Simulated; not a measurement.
# Fe3Ge: spectral function in the small cell's zone, part 2 of 2

How much of the parent's band structure survives the superstructure in Fe3Ge?

DFT, r2SCAN, plane-wave PAW, default files, scalar-relativistic.

So far: Set-up; Effective bands.

## (2) Effective bands (continued)

Peaks of A(k,E) at the labelled points: for each region the eleven nearest the zero at most, each over 6 % of that point's highest, and the highest may be left out; weight and spread sum the levels within three half widths or 0.3 eV, so near peaks share levels. Peaks of the spectral function, the first 40 of 51 rows:

```
point  weight on  E (eV)  A (1/eV)  weight near the peak  rms spread of levels (eV)
    Γ      total   -4.76     0.789                 0.721                      0.244
    Γ      total      -3     3.589                 2.156                      0.038
    Γ      total   -2.32     3.161                 2.064                      0.191
    Γ      total    1.02     2.692                 1.657                          0
    Γ      total    2.46     1.971                 1.277                      0.125
    X      total   -6.24      0.57                  0.31                          0
    X      total   -4.76     1.783                  1.76                      0.267
    X      total   -2.92      1.69                 1.223                      0.258
    X      total    -2.3     2.106                 1.979                      0.395
    X      total   -1.28     3.465                 3.288                      0.188
    X      total    1.02     0.837                 0.448                          0
    X      total    2.22     2.185                 1.604                      0.119
    X      total    2.92     0.716                 0.574                      0.245
    U      total   -6.08     0.509                 0.418                      0.218
    U      total   -5.18     1.454                 1.115                      0.214
    U      total    -4.5     1.126                 1.065                      0.374
    U      total   -3.94     0.672                 0.823                      0.263
    U      total    -2.9     2.584                 2.011                      0.247
    U      total    -2.2     2.279                 2.113                      0.308
    U      total   -1.58     1.545                 1.552                      0.263
    U      total   -0.52     0.352                 0.147                      0.138
    U      total    0.54     0.398                 0.263                      0.307
    U      total     1.8     2.205                 2.051                      0.204
    K      total   -6.08     0.509                 0.418                      0.218
    K      total   -5.18     1.454                 1.115                      0.214
    K      total    -4.5     1.126                 1.065                      0.374
    K      total   -3.94     0.672                 0.823                      0.263
    K      total    -2.9     2.584                 2.011                      0.247
    K      total    -2.2     2.279                 2.113                      0.308
    K      total   -1.58     1.545                 1.552                      0.263
    K      total   -0.52     0.352                 0.147                      0.138
    K      total    0.54     0.398                 0.263                      0.307
    K      total     1.8     2.205                 2.051                      0.204
    L      total   -5.08     1.382                  0.75                          0
    L      total   -4.04     2.111                     3                      0.316
    L      total   -3.58     2.912                     3                       0.34
    L      total   -3.08     1.929                  2.75                      0.318
    L      total   -1.46     1.512                     1                      0.131
    L      total   -0.58     1.806                   1.5                       0.23
    L      total    1.48      1.89                     2                      0.273
```

The DOS has structure finer than the step of the table below, so its rows give means over 2 eV, whole bins alone (the curve runs from -26.9 to 6.42 eV). Peaks (eV: height): total -25.4: 99.3; Fe 3d -3.6: 6.11, -2.9: 8.26, -1.9: 5.61, 1.4: 5.33; Ge 4p -5.9: 0.730, -5.0: 1.18, -4.2: 0.624, -3.2: 0.804; Fe 4s -6.6: 0.449, -2.9: 0.596, 5.0: 0.442, 6.0: 0.667; Ge 4s -9.9: 0.811, -2.4: 0.160, 5.4: 0.118.

* holds the states left over by the projection beside any projected weight of its own. The DOS by E, zero at the Fermi level; means over each step; values in states/eV/cell:

```
E (eV)   total   Fe 3d   Ge 4p   Fe 4s    Ge 4s   Fe 4p*    Ge 3d
   -16       0       0       0       0        0        0        0
   -14  2.1e-4       0       0  1.3e-4   7.4e-5        0        0
   -12   0.383  0.0135  0.0155   0.163    0.188  0.00320        0
   -10   0.617  0.0795  0.0290  0.0934    0.406  0.00842        0
    -8   0.198  0.0270  0.0883  0.0751  0.00565  0.00224        0
    -6    1.90   0.907   0.615   0.302   0.0550   0.0247   5.2e-4
    -4    4.34    3.56   0.503   0.187   0.0206   0.0671  0.00114
    -2    5.23    4.58   0.212   0.210   0.0569    0.170  0.00116
     0    2.50    1.97   0.302  0.0810   0.0367    0.109   4.3e-4
     2    3.62    3.03   0.312   0.113   0.0518    0.114   6.2e-4
     4    1.17   0.407   0.259   0.269   0.0848    0.153   1.9e-4
```

Simulated valence spectra by photon energy, shown to 13 eV, since a deeper line would dwarf them at some energies; the 100 % can be that line's tail at the edge; this run's widths, added to any smearing of the DOS itself: Gaussian 0.2 eV, Lorentzian 0.05 eV. The intensity by binding energy, zero at the Fermi level; values in % of the maximum within 13 eV:

```
binding energy (eV)  21.2 eV  150 eV  1486.7 eV  5950 eV  9251.7 eV
                 -1    0.272   0.265      0.288    0.285      0.196
                  0     8.57    7.49       9.45     13.5       10.1
                  1     37.4    37.0       36.8     25.8       14.6
                  2     58.7    59.5       60.8     58.5       41.9
                  3     87.1    86.0       87.2     71.3       45.1
                  4     50.0    48.1       50.0     42.4       26.6
                  5     52.2    46.6       55.1     65.9       46.5
                  6     15.3    10.6       20.8     50.4       41.9
                  7     5.14    2.50       8.73     28.6       24.7
                  8    0.421   0.231      0.743     2.40       2.08
                  9    0.116   0.112      0.273    0.991      0.943
                 10     3.05    3.41       18.1     98.2       98.2
                 11     1.13    1.32       14.2     83.0       82.8
                 12        -   0.431       5.24     30.4       30.1
```

Maxima picked by a test of local sharpness, so broad peaks and shoulders can be missing; peaks within 0.45 eV of a curve's cut are left out. Valence peaks, by row, the first 40 of 46 rows:

```
photon energy (eV)  binding energy (eV)  height (% of the maximum within 13 eV)  main shell  its share (%)
              21.2                  5.5                                    20.6       Fe 3d          75.79
              21.2                    5                                   53.87       Fe 3d          85.17
              21.2                 4.15                                    59.4       Fe 3d          92.58
              21.2                 3.55                                   73.06       Fe 3d          94.09
              21.2                 2.85                                     100       Fe 3d          96.27
              21.2                 1.85                                   65.15       Fe 3d          97.48
              21.2                  1.5                                   59.64       Fe 3d          95.56
              21.2                  0.7                                   43.15       Fe 3d          95.45
               150                25.35                                   938.3       Ge 3d          99.97
               150                    5                                   48.06       Fe 3d          98.68
               150                 4.15                                   57.22       Fe 3d          99.36
               150                 3.55                                   71.46       Fe 3d          99.44
               150                 2.85                                     100       Fe 3d          99.51
               150                 1.85                                   66.03       Fe 3d          99.43
               150                  1.5                                   59.25       Fe 3d          99.44
               150                 0.75                                   42.76       Fe 3d          99.59
              1487                25.35                                    2358       Ge 3d          99.98
              1487                   10                                   18.22       Ge 4s          80.46
              1487                 5.55                                   24.18       Fe 3d          59.55
              1487                    5                                   56.81       Fe 3d          76.32
              1487                 4.15                                   59.38       Fe 3d          87.53
              1487                 3.55                                   72.91       Fe 3d           89.1
              1487                 2.85                                     100       Fe 3d          90.98
              1487                 1.85                                   66.87       Fe 3d          89.77
              1487                  1.5                                   60.29       Fe 3d          89.35
              1487                  0.7                                   42.36       Fe 3d          91.88
              5950                25.35                                    1502       Ge 3d          99.94
              5950                10.05                                     100       Ge 4s          93.81
              5950                  6.5                                   53.25       Ge 4p          38.18
              5950                  6.1                                   51.59       Ge 4p             38
              5950                    5                                   67.75       Ge 4p          42.88
              5950                  4.2                                    50.1       Fe 3d          47.88
              5950                  3.5                                   59.61       Fe 3d          49.89
              5950                 2.85                                   79.45       Fe 3d          54.02
              5950                 2.45                                   60.27       Fe 3d          57.96
              5950                  1.9                                   61.65       Fe 3d          45.86
              5950                 0.35                                   33.27       Ge 4p          39.32
              9252                25.35                                   684.4       Ge 3d          99.89
              9252                10.05                                     100       Ge 4s          94.98
              9252                  6.5                                   45.46       Fe 4s          42.53
```

Shapes are the site's partial DOS without matrix elements, which overweights lines from ligand s bands. Table of intensity by emission energy less the core level's binding energy, zero at the Fermi level; read off at these points; values in % of the unpolarised maximum:

```
emission energy less the core level's binding energy (eV)  Ge K-beta valence  Ge L3-N1  Fe L-alpha
                                                    -26.0              0.528     0.174      0.0573
                                                    -25.0              0.585     0.200      0.0929
                                                    -24.0              0.636     0.226      0.0528
                                                    -23.0              0.704     0.262      0.0561
                                                    -22.0              0.790     0.309      0.0618
                                                    -21.0              0.894     0.371      0.0688
                                                    -20.0               1.02     0.454      0.0774
                                                    -19.0               1.18     0.569      0.0877
                                                    -18.0               1.38     0.736       0.100
                                                    -17.0               1.65     0.992       0.116
                                                    -16.0               2.00      1.42       0.137
                                                    -15.0               2.51      2.22       0.164
                                                    -14.0               3.30      4.13       0.202
                                                    -13.0               4.75      11.9       0.278
                                                    -12.0               7.49      39.4       0.527
                                                    -11.0               11.1      86.6        1.23
                                                    -10.5               12.6      99.7        1.95
                                                    -10.0               13.8      86.0        2.60
                                                     -9.0               18.5      18.8       0.932
                                                     -8.0               35.2      7.52        1.49
                                                     -7.0               68.0      9.87        5.00
                                                     -6.0               95.2      12.7        14.9
                                                     -5.4               99.9      10.4        28.3
                                                     -5.0               98.6      9.15        41.7
                                                     -4.0               87.9      5.93        62.9
                                                     -3.0               73.6      6.90        95.7
                                                     -2.8               69.1      8.22        99.8
                                                     -2.0               53.1      14.1        74.8
                                                     -1.0               44.6      6.35        49.9
                                                      0.0               32.3      4.11        15.6
                                                      1.0               15.8      1.21        2.48
```

Window up to 6.4 eV. Shell moments, by row:

```
element  shell  occupied states an atom  centre of occupied part (eV)  rms width of occupied part (eV)  centre up to the window's top (eV)  rms width up to the window's top (eV)
     Ge     4s                     1.49                        -9.336                            3.002                              -6.424                                  6.054
     Ge     4p                    3.228                        -4.518                            2.254                              -2.049                                  4.037
     Ge     3d                    9.997                        -25.34                           0.5473                              -25.33                                 0.6955
     Fe     4s                   0.7121                        -6.146                            3.525                              -1.716                                  5.954
     Fe    4p*                    0.224                        -2.689                            2.227                               1.956                                   3.89
     Fe     3d                    6.822                        -2.988                             1.64                              -1.533                                  2.666
```

Recipe: projected DOS times atomic cross section and asymmetry factor (unpolarised light, 45° from the beam), occupied states only, Fermi edge at 20 K, a Lorentzian width of 0.05 eV growing by 0 eV per eV of binding energy, and a resolution of 0.2 eV. Curves are cut 10 eV under the photon energy, above any shell that the free atom's threshold puts out of reach, or at the lower edge of the window: 11.2 eV at 21.2 eV, 26.9 eV at 150 eV, 26.9 eV at 1486.7 eV, 26.9 eV at 5950 eV and 26.9 eV at 9251.7 eV. A star in tables and legends marks shells that hold the states left over by the projection (1.6 % of the filled ones), a stand-in for orbitals that the files don't project on. Matrix elements of the solid and inelastic losses aren't modelled, nor non-dipole terms, which matter above 3 keV.

Share of each shell in the spectrum's area (%), by photon energy:

```
shell  21.2 eV  150 eV  1486.7 eV  5950 eV  9251.7 eV
Ge 4s      0.0     0.3        3.2     21.3       32.8
Ge 4p      8.7     0.3        3.6     10.8       12.1
Ge 3d      0.0    46.1       64.2     42.9       29.7
Fe 4s      0.3     0.2        2.0     11.3       16.5
Fe 3d     90.7    53.2       26.9     13.3        8.6
```

States with weight above 0.08 nearest the zero at Γ of the zone, within the window kept, -8.0 to 3.1 eV (levels that the program groups as degenerate share a row):

```
E (eV)  weight, total  spin
 -5.09           0.28    up
 -4.75           0.36    up
 -3.01           1.89    up
 -2.90           0.26  down
 -2.34           1.17    up
 -2.31           0.63  down
  1.01           1.66  down
  2.46           1.19  down
  2.95           0.09    up
```

States with weight above 0.08 nearest the zero at X of the zone, within the window kept, -8.0 to 3.1 eV (levels that the program groups as degenerate share a row):

```
E (eV)  weight, total  spin
 -2.34           0.28    up
 -2.31           0.79  down
 -1.71           0.33    up
 -1.52           0.97  down
 -1.30           0.98    up
 -1.14           1.00    up
  1.01           0.45  down
  2.07           0.33  down
  2.23           1.00  down
  2.46           0.27  down
```

States with weight above 0.08 nearest the zero at U of the zone, within the window kept, -8.0 to 3.1 eV (levels that the program groups as degenerate share a row):

```
E (eV)  weight, total  spin
 -1.89           0.09    up
 -1.62           0.31  down
 -1.51           0.46    up
 -0.52           0.10  down
  0.52           0.14  down
  1.13           0.12  down
  1.30           0.32  down
  1.61           0.52  down
  1.76           0.34  down
  1.88           0.79    up
```

States with weight above 0.08 nearest the zero at K of the zone, within the window kept, -8.0 to 3.1 eV (levels that the program groups as degenerate share a row):

```
E (eV)  weight, total  spin
 -1.89           0.09    up
 -1.62           0.31  down
 -1.51           0.46    up
 -0.52           0.10  down
  0.52           0.14  down
  1.13           0.12  down
  1.30           0.32  down
  1.61           0.52  down
  1.76           0.34  down
  1.88           0.79    up
```

At the Fermi level the DOS is 1.22 states/eV a cell, and on the broadened curves Fe 3d holds 61 % of the total there.

## (3) Results

| Item | Value |
| --- | --- |
| least gap of the main run, on its meshes and path | under 0.05 eV or none |
| weight of the stored levels near the edges (6 eV each way at most) held by levels of under half a state | 50 %, in 19.9 levels a point |
| strongest listed peak within 13 eV of the zero, at 1486.7 eV | 2.9 eV binding, mostly Fe 3d |
| strongest listed peak within 13 eV of the zero, at 21.2 eV | 2.9 eV binding, mostly Fe 3d |
| Fe 3d centre of the filled part | -2.99 eV (6.8 states an atom) |

In Fe3Ge, 20 % of the unfolded weight of the stored levels near the edges (6 eV each way at most) lies in levels of weight 0.8 or more, which follow one band of the small cell, and 50 % in levels under 0.5 (counting the strongest levels, 40 or so a point); close or degenerate levels can share a band's weight without a visible splitting, and the cell has no clear gap on its mesh. At 21.2 eV the valence spectrum has its highest listed peaks within 10.8 eV at 1.5 eV (Fe 3d), 1.9 eV (Fe 3d), 2.9 eV (Fe 3d), 3.5 eV (Fe 3d) and 4.2 eV (Fe 3d). At 1486.7 eV the valence spectrum has its highest listed peaks within 13 eV at 1.5 eV (Fe 3d), 1.9 eV (Fe 3d), 2.9 eV (Fe 3d), 3.5 eV (Fe 3d) and 4.2 eV (Fe 3d), and the deeper Ge 3d line at 25.4 eV is higher still (without the spin–orbit splitting that a measurement shows). The shell named is the one with most of the intensity, cross sections included, not always the one with most states there. In the main run, from 1486.7 eV towards hard X-rays the Ge 4s share grows by 30 points, as its cross section falls more slowly with photon energy than those of the shells it gains on. The state is magnetic, reached from one typed start; no other magnetic start was tried. The structure comes from a computed Materials Project entry, not from a measurement. Semilocal functionals put filled localised shells such as Ge 3d too near the top of the filled states. r²SCAN tends to overstate moments in itinerant metals. The small cell is a construct: the lattice that results if the sites told apart by the superstructure are taken as alike. No such crystal need exist. Point labels of the unfolded spectra are those of the small cell's ideal zone; band tables of other cells use their own zones, and a strained cell shifts the points a little. In an ordered cell, fractional weights come from the new period, which folds the small cell's bands onto each other and mixes them.

Cost of the run (SCF, states at listed k-points, bands and DOS, r2SCAN, spin-polarised, Fe3Ge, 4 atoms, k-mesh 10×10×10, cutoff 500 eV, dense mesh 14×14×14): 18 s of wall time on 4 threads of Intel Xeon Platinum 8488C (Sapphire Rapids), shared host.

[Logs are printed without paths, hosts, clocks, repeated set-up lines and the standing remarks that a program may print on its own settings, such as how far it seeks lower states.]

[Hosts, paths, dates, database ids (printed as entryN), source tags and the programs' standing remarks are cut or masked in the printed files.]

[Maps of the electrostatic potential energy from the program leave out the sawtooth potential of an applied field or a dipole correction, so their vacuum need not be flat; work functions include it.]
